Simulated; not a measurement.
# InAs (F-43m): modes against uniaxial strain along [110]

Aim: how do the optical modes of InAs (F-43m) shift and split under this strain?

Calculated with an electronic-structure code; DFT LDA, scalar-relativistic, plane waves, PAW; PAW set soft_1.

This is a report of a sequence of runs, with most program output left out.

The database entry behind the starting cell differs from later determinations by our own check (about 0.4 % short), so it need not match the best structure at ambient conditions.

## Step 1: The structure

Symmetry: F-43m, No. 216, cubic system. Conventional cell: a = 6.036 Å, b = 6.036 Å, c = 6.036 Å, α = 90.00°, β = 90.00°, γ = 90.00°. Nearest to As lie 4 In at 2.61 Å. In has 4 As at 2.61 Å nearest. Farther neighbours are not listed.

Structure file:

```cif
data_structure
_symmetry_space_group_name_H-M 'F-43m'
_symmetry_Int_Tables_number 216
_cell_length_a 6.0360
_cell_length_b 6.0360
_cell_length_c 6.0360
_cell_angle_alpha 90.000
_cell_angle_beta 90.000
_cell_angle_gamma 90.000
_cell_volume 219.91
loop_
_atom_site_label
_atom_site_type_symbol
_atom_site_symmetry_multiplicity
_atom_site_Wyckoff_symbol
_atom_site_fract_x
_atom_site_fract_y
_atom_site_fract_z
_atom_site_occupancy
As1 As 4 c 0.25000 0.25000 0.25000 1
In1 In 4 a 0.00000 0.00000 0.00000 1
```

## Step 2: Bringing the structure to rest

Harmonic phonons are second derivatives at a point where the forces vanish, and they are wanted at zero stress, so atoms and cell are relaxed first.

Contents of input.yaml:

```yaml
crystal:
  lattice:
    - [0.0, 3.018, 3.018]
    - [3.018, 0.0, 3.018]
    - [3.018, 3.018, 0.0]
  atoms:
    - { symbol: As, position: [0.75, 0.75, 0.75] }
    - { symbol: In, position: [0.0, 0.0, 0.0] }
kpoints:
  mp_grid: { grid: [12, 12, 12] }
hamiltonian:
  xc: lda
  pseudopotentials: { kind: paw, paw: { folder: soft_1 }, xc_functional: pbe }
scf:
  occupations: { method: gaussian, width: 0.1 }
output:
  forces: true
  stress: true
  eigenvalues: true
relax:
  adjacent_minimum: "off"
  f_tol: 0.005
  max_steps: 80
  cell: { stress_tol: 0.05 }
```

Run with:

```console
> dft run input.yaml --threads 4 --pin off --max-ram 10240MiB --backend cpu --events-out ev --progress --plain --runs-dir out
```

It took 7.9 s on 4 threads of Arm Neoverse V1, shared host; peak memory 0.42 GiB.

The steps of the relaxation:

| step | energy less that of the first step (eV) | largest force component (eV/Å) | pressure (GPa) | volume (Å³) |
| --- | --- | --- | --- | --- |
| 1 | 0.0000 | 0.0000 | -0.30 | 54.98 |
| 2 | -0.0003 | 0.0000 | 0.11 | 54.60 |
| 3 | -0.0003 | 0.0000 | 0.00 | 54.70 |
| 4* | -0.0003 | 0.0000 | 0.00 | 54.70 |

Relaxation steps marked * repeat the geometry before them on a plane-wave basis chosen anew for their cell, so energy and pressure can jump there.

Forces are held to the 24 operations that the run works with; a distortion that breaks them can't arise in this run.

| conventional cell, symmetrised | before | after | change |
| --- | --- | --- | --- |
| a (Å) | 6.036 | 6.026 | -0.2 % |
| b (Å) | 6.036 | 6.026 | -0.2 % |
| c (Å) | 6.036 | 6.026 | -0.2 % |
| volume (Å³/atom) | 27.49 | 27.35 | -0.5 % |

Final coordinates:

```
As In
1.0
     0.00000    3.01291    3.01291
     3.01291    0.00000    3.01291
     3.01291    3.01291    0.00000
As In
1 1
Direct
  0.75000 0.75000 0.75000
  0.00000 0.00000 0.00000
```

This step gave:

- pressure: -0.001515 GPa
- volume per atom: 27.35 Å³
- gap on the k-mesh: 0 eV

In this step the volume went from 27.49 to 27.35 Å³/atom.

## Step 3: Tight relaxation

At this level the gap closes at Γ, and partly filled states there would soften the modes. So, after a tight relaxation on a Γ-centred mesh that is not shown, the volume is relaxed again on 12×12×12 points shifted off Γ, the mesh of all runs that follow.

input.yaml, the sections that differ from step 2:

```yaml
crystal:
  lattice:
    - [0.0, 3.0129116482, 3.0129116482]
    - [3.0129116482, 0.0, 3.0129116482]
    - [3.0129116482, 3.0129116482, 0.0]
  atoms:
    - { symbol: As, position: [0.75, 0.75, 0.75] }
    - { symbol: In, position: [0.0, 0.0, 0.0] }
kpoints:
  mp_grid: { grid: [12, 12, 12], shift: [0.5, 0.5, 0.5] }
scf:
  occupations: { method: gaussian, width: 0.015 }
relax:
  adjacent_minimum: "off"
  f_tol: 0.001
  max_steps: 60
  cell: { stress_tol: 0.01, fix: [shape] }
# hamiltonian, output: as in step 2
```

Elapsed: 15 s, on 4 threads; peak memory 0.51 GiB; 60 s of CPU time.

Little changed from the start: no atom moved by 0.005 Å and no cell edge by 0.1 %.

Numbers from this step:

```yaml
pressure: 0.001818 GPa
gap_on_the_k_mesh: 0.3625 eV
```

The largest force component left is 0.48 meV/Å and the pressure is 0.002 GPa, within the tolerances set. The cell now holds 27.35 Å³/atom.

## Step 4: Zone-centre response at rest

The force constants come from the linear response of the density to a displacement.

The modes at rest are the reference of the series.

input.yaml, the sections that differ from step 3:

```yaml
crystal:
  lattice:
    - [0.0, 3.0127892376, 3.0127892376]
    - [3.0127892376, 0.0, 3.0127892376]
    - [3.0127892376, 3.0127892376, 0.0]
  atoms:
    - { symbol: As, position: [0.7499813553, 0.7499813553, 0.7499813553] }
    - { symbol: In, position: [1.86447e-05, 1.86447e-05, 1.86447e-05] }
output:
  eigenvalues: true
phonons:
  method: dfpt
# kpoints, hamiltonian, scf: as in step 3
# relax: removed
```

Run time: 40 s. Hardware: 4 threads; peak memory 1.5 GiB.

This step gave:

| Property | Result |
| --- | --- |
| sum-rule residual before enforcement | 9.10e-5 eV/Å² |
| highest optical mode at the zone centre (no LO-TO term) | 215.3 cm⁻¹ |
| lowest optical zone-centre mode | 215.2 cm⁻¹ |

Patterns of degenerate modes are one choice out of their space. Modes at Γ, with each element's share of the kinetic energy:

| mode | frequency (cm⁻¹) | As % | In % |
| --- | --- | --- | --- |
| 1 | 0.0 | 39 | 61 |
| 2 | 0.0 | 39 | 61 |
| 3 | 0.0 | 39 | 61 |
| 4 | 215.2 | 61 | 39 |
| 5 | 215.2 | 61 | 39 |
| 6 | 215.3 | 61 | 39 |

Displacements in mode 4 (215.2 cm⁻¹), the largest set to 1:
```
As1  1.00 -0.50 -0.50
In2 -0.65  0.33  0.33
```

Displacements in mode 6 (215.3 cm⁻¹), the largest set to 1:
```
As1  1.00  1.00  1.00
In2 -0.65 -0.65 -0.65
```

Before it was imposed, the acoustic sum rule was missed by 9.1e-5 eV/Å². Small misses are needed for a sound result but don't prove that mesh and cutoff are converged. The lowest optical mode is real, 215 cm⁻¹.

## Step 5: Relaxation of a member: uniaxial strain of +4 % along [110]

The cell takes a uniaxial strain of +4 % along [110]. The strained length and the angles are held, while the rest of the cell and the atoms relax.

input.yaml, the sections that differ from step 4:

```yaml
crystal:
  lattice:
    - [0.0603245095, 3.0729762977, 2.9608011864]
    - [3.0729762977, 0.0603245095, 2.9608011864]
    - [3.1333008072, 3.1333008072, 0.0]
  atoms:
    - { symbol: As, position: [0.7525201373, 0.7525201373, 0.7474479039] }
    - { symbol: In, position: [-0.0025201373, -0.0025201373, 0.0025520961] }
  conventional_axes: [[0, 0, 1], [1, -1, 0], [1, 1, -1]]
output:
  forces: true
  stress: true
  eigenvalues: true
relax:
  adjacent_minimum: "off"
  f_tol: 0.001
  max_steps: 60
  cell: { stress_tol: 0.01, fix: [a, angles] }
# kpoints, hamiltonian, scf: as in step 4
# phonons: removed
```

Run time: 61 s. Hardware: 4 threads; peak memory 0.78 GiB; 4 min of CPU time.

Step by step:

| step | energy less that of the first step (eV) | largest force component (eV/Å) | pressure (GPa) | volume (Å³) |
| --- | --- | --- | --- | --- |
| 1 | 0.0000 | 0.0637 | -1.24 | 55.90 |
| 2 | -0.0007 | 0.0340 | -0.87 | 55.47 |
| 3 | -0.0008 | 0.0016 | -0.95 | 55.56 |
| 4 | -0.0008 | 0.0001 | -0.95 | 55.56 |
| 5* | -0.0008 | 0.0001 | -0.95 | 55.56 |

Relaxation steps marked * repeat the geometry before them on a plane-wave basis chosen anew for their cell, so energy and pressure can jump there.

Forces are held to the 2 operations that the run works with; a distortion that breaks them can't arise in this run.

| conventional cell, symmetrised | before | after | change |
| --- | --- | --- | --- |
| a (Å) | 4.261 | 4.261 | +0.0 % |
| b (Å) | 4.431 | 4.431 | +0.0 % |
| c (Å) | 5.922 | 5.886 | -0.6 % |
| volume (Å³/atom) | 27.95 | 27.78 | -0.6 % |

The relaxed structure:

```xyz
2
Lattice="0.0602 3.0731 2.9428 3.0731 0.0602 2.9428 3.1333 3.1333 0.0000" Properties=species:S:1:pos:R:3 pbc="T T T"
As    4.6999    4.6999    4.4338
In    0.0001    0.0001   -0.0197
```

Numbers from this step:

| Quantity | Value |
| --- | --- |
| pressure | -0.9487 GPa |
| gap on the k-mesh | 0.2687 eV |
| volume per atom | 27.78 Å³ |

The largest force component left is 0.14 meV/Å.

## Step 6: Zone-centre modes of the member: uniaxial strain of +4 % along [110]

The zone-centre modes follow for uniaxial strain of +4 % along [110].

input.yaml, the sections that differ from step 5:

```yaml
crystal:
  lattice:
    - [0.0601836408, 3.0731171664, 2.9427527035]
    - [3.0731171664, 0.0601836408, 2.9427527035]
    - [3.1333008072, 3.1333008072, 0.0]
  atoms:
    - { symbol: As, position: [0.7533449788, 0.7533449788, 0.7466243274] }
    - { symbol: In, position: [-0.0033449788, -0.0033449788, 0.0033756726] }
output:
  eigenvalues: true
phonons:
  method: dfpt
# kpoints, hamiltonian, scf: as in step 5
# relax: removed
```

It took 1.8 min on 4 threads; peak memory 2.5 GiB.

This step gave:

| Property | Result |
| --- | --- |
| sum-rule residual before enforcement | 8.56e-5 eV/Å² |
| highest optical mode at the zone centre (no LO-TO term) | 214.7 cm⁻¹ |
| lowest optical zone-centre mode | 206.4 cm⁻¹ |

Patterns of degenerate modes are one choice out of their space. Modes at Γ, with each element's share of the kinetic energy:

| mode | frequency (cm⁻¹) | As % | In % |
| --- | --- | --- | --- |
| 1 | 0.0 | 39 | 61 |
| 2 | 0.0 | 39 | 61 |
| 3 | 0.0 | 39 | 61 |
| 4 | 206.4 | 61 | 39 |
| 5 | 208.1 | 61 | 39 |
| 6 | 214.7 | 61 | 39 |

Without the LO-TO term the lowest optical mode is real, 206 cm⁻¹, and the highest lies at 214.7 cm⁻¹.

## Step 7: Relaxation of a member: uniaxial strain of -4 % along [110]

The cell takes a uniaxial strain of -4 % along [110]. The strained length and the angles are held, while the rest of the cell and the atoms relax.

input.yaml, the sections that differ from step 6:

```yaml
crystal:
  lattice:
    - [-0.0617024536, 2.9539801218, 3.0614266209]
    - [2.9539801218, -0.0617024536, 3.0614266209]
    - [2.8922776681, 2.8922776681, 0.0]
  atoms:
    - { symbol: As, position: [0.7473058788, 0.7473058788, 0.7526785462] }
    - { symbol: In, position: [0.0026941212, 0.0026941212, -0.0026785462] }
  conventional_axes: [[0, 0, 1], [1, -1, 0], [1, 1, -1]]
output:
  forces: true
  stress: true
  eigenvalues: true
relax:
  adjacent_minimum: "off"
  f_tol: 0.001
  max_steps: 60
  cell: { stress_tol: 0.01, fix: [a, angles] }
# kpoints, hamiltonian, scf: as in step 6
# phonons: removed
```

Elapsed: 50 s, on 4 threads; peak memory 0.76 GiB.

Step by step:

| step | energy less that of the first step (eV) | largest force component (eV/Å) | pressure (GPa) | volume (Å³) |
| --- | --- | --- | --- | --- |
| 1 | 0.0000 | 0.0965 | 1.50 | 53.40 |
| 2 | -0.0009 | 0.0268 | 1.01 | 53.77 |
| 3 | -0.0010 | 0.0004 | 1.10 | 53.70 |
| 4* | -0.0010 | 0.0005 | 1.10 | 53.70 |

Relaxation steps marked * repeat the geometry before them on a plane-wave basis chosen anew for their cell, so energy and pressure can jump there.

The run keeps the 2 symmetry operations that it works with, so distortions that break them were not tested.

| conventional cell, symmetrised | before | after | change |
| --- | --- | --- | --- |
| a (Å) | 4.090 | 4.090 | -0.0 % |
| b (Å) | 4.265 | 4.266 | +0.0 % |
| c (Å) | 6.123 | 6.155 | +0.5 % |
| volume (Å³/atom) | 26.70 | 26.85 | +0.6 % |

Final coordinates:

```
As In
1.0
    -0.06220    2.95448    3.07739
     2.95448   -0.06220    3.07739
     2.89228    2.89228    0.00000
As In
1 1
Direct
  0.74640 0.74640 0.75359
  0.00360 0.00360 0.99641
```

This step gave:

```
pressure          : 1.101 GPa
gap on the k-mesh : 0.4070 eV
volume per atom   : 26.85 Å³
```

The largest force component left is 0.46 meV/Å.

## Step 8: Modes of this member: uniaxial strain of -4 % along [110]

The zone-centre modes follow for uniaxial strain of -4 % along [110].

input.yaml, the sections that differ from step 7:

```yaml
crystal:
  lattice:
    - [-0.0621976159, 2.9544752841, 3.0773911811]
    - [2.9544752841, -0.0621976159, 3.0773911811]
    - [2.8922776681, 2.8922776681, 0.0]
  atoms:
    - { symbol: As, position: [0.7463995155, 0.7463995155, 0.7535890808] }
    - { symbol: In, position: [0.0036004845, 0.0036004845, -0.0035890808] }
output:
  eigenvalues: true
phonons:
  method: dfpt
# kpoints, hamiltonian, scf: as in step 7
# relax: removed
```

Run time: 1.9 min. Hardware: 4 threads; peak memory 2.4 GiB; 7.3 min of CPU time.

This step gave:

```
sum-rule residual before enforcement                    : 4.41e-5 eV/Å²
highest optical mode at the zone centre (no LO-TO term) : 222.7 cm⁻¹
lowest optical zone-centre mode                         : 216.6 cm⁻¹
```

Patterns of degenerate modes are one choice out of their space. The modes at Γ (shares of kinetic energy by element, %):

| mode | frequency (cm⁻¹) | As % | In % |
| --- | --- | --- | --- |
| 1 | 0.0 | 39 | 61 |
| 2 | 0.0 | 39 | 61 |
| 3 | 0.0 | 39 | 61 |
| 4 | 216.6 | 61 | 39 |
| 5 | 219.3 | 61 | 39 |
| 6 | 222.7 | 61 | 39 |

Without the LO-TO term the lowest optical mode is real, 217 cm⁻¹, and the highest lies at 222.7 cm⁻¹.

For the highest optical mode at the zone centre (no LO-TO term), step 4 gave 215 cm⁻¹; this run, with strain -4 %, gives 223 cm⁻¹ (+3 %).

## Step 9: All members side by side

The members are set side by side, also those not shown above.

Stress is positive in compression; energies are extrapolated to zero smearing, and E0 is that at rest; the edges not held and the atoms are relaxed in each cell; all runs use 12×12×12 k points and Gaussian smearing of 0.015 eV. State of the crystal along the series:

| strain (%) | stress along the axis (GPa) | free strain along [-110] (%) | free strain along [001] (%) | E - E0 (meV/atom) |
| --- | --- | --- | --- | --- |
| -4 | 3.304 | 0.1289 | 2.144 | 11.16 |
| -3 | 2.434 | 0.09603 | 1.614 | 6.171 |
| -2 | 1.591 | 0.04898 | 1.096 | 2.692 |
| -1 | 0.7795 | 0.02871 | 0.5472 | 0.6573 |
| 0 | -0.006375 | 0 | 0 | 0 |
| 1 | -0.7626 | -0.004177 | -0.5623 | 0.6561 |
| 2 | -1.487 | -0.007583 | -1.138 | 2.558 |
| 3 | -2.181 | -0.004562 | -1.726 | 5.642 |
| 4 | -2.843 | 0.004789 | -2.325 | 9.841 |

Optical modes are counted from below at rest and tracked from member to member by their patterns, and modes that stay within 0.3 cm⁻¹ of each other stand once; labels, where given, are those at rest; the edges not held and the atoms are relaxed in each cell; all runs use 12×12×12 k points and Gaussian smearing of 0.015 eV. Optical modes along the series:

| strain (%) | optical mode 1, moving along [001] (cm⁻¹) | optical mode 2, moving along [110] (cm⁻¹) | optical mode 3, moving along [-110] (cm⁻¹) |
| --- | --- | --- | --- |
| -4 | 222.7 | 219.3 | 216.6 |
| -3 | 220.8 | 218.8 | 216.2 |
| -2 | 218.9 | 217.9 | 215.8 |
| -1 | 217.1 | 216.7 | 215.5 |
| 0 | 215.2 | 215.3 | 215.2 |
| 1 | 213.4 | 213.5 | 215 |
| 2 | 211.6 | 211.4 | 214.8 |
| 3 | 209.9 | 209.1 | 214.7 |
| 4 | 208.1 | 206.4 | 214.7 |

Value and slope at zero strain of a cubic (a lower polynomial where under five rows exist) through the rows within 2 % of rest. Slopes at rest:

| mode | frequency (cm⁻¹) | shift per percent of strain (cm⁻¹) | shift per GPa of compressive stress (cm⁻¹) |
| --- | --- | --- | --- |
| optical mode 1, moving along [001] | 215.2 | -1.84 | 2.39 |
| optical mode 2, moving along [110] | 215.3 | -1.62 | 2.1 |
| optical mode 3, moving along [-110] | 215.2 | -0.25 | 0.32 |

## Step 10: Summary of results

| Quantity | Value |
| --- | --- |
| members | 9 |
| highest optical mode at the zone centre (no LO-TO term), at rest | 215.3 cm⁻¹ |
| Young’s modulus along [110] | 77.2 GPa |
| optical mode 1, moving along [001], shift per percent | -1.84 cm⁻¹ |
| optical mode 2, moving along [110], shift per percent | -1.62 cm⁻¹ |
| optical mode 3, moving along [-110], shift per percent | -0.25 cm⁻¹ |

What this shows: The stress changes by 0.77 GPa for each percent, a Young’s modulus of 77 GPa along [110]. For each percent the free edges respond with -0.02 % along [-110] and -0.55 % along [001]. The strain lowers the symmetry: the level at 215.2 cm⁻¹ splits, into 222.7, 219.3 and 216.6 cm⁻¹ at -4 %. The fastest shift in the table of slopes is -1.8 cm⁻¹ for each percent (optical mode 1, moving along [001]), or 2.4 cm⁻¹ for each GPa of compressive stress. For small strain, the measured shift of a line that Raman or infrared light can see, divided by its slope, estimates the stress, if the state of stress is of this kind. These are harmonic frequencies at zero temperature: anharmonic shifts, linewidths and thermal expansion are left out. The PAW files were made for PBE; the program adapts parts of them to the functional of the run, but their partial waves stay those of PBE, an approximation that was not tested in this session. Only the zone centre was solved, so an instability at another wavevector cannot show here. The k mesh is shifted off Γ, so the gap on the mesh misses a band edge that lies there. The shift also lowers the symmetry that the program can use, which splits degenerate modes slightly; labels are left out.

[Logs are printed without paths, hosts, clocks, repeated set-up lines and the standing remarks that a program may print on its own settings, such as how far it seeks lower states.]

[Hosts, paths, dates, database ids (printed as entryN), source tags and the programs' standing remarks are cut or masked in the printed files.]
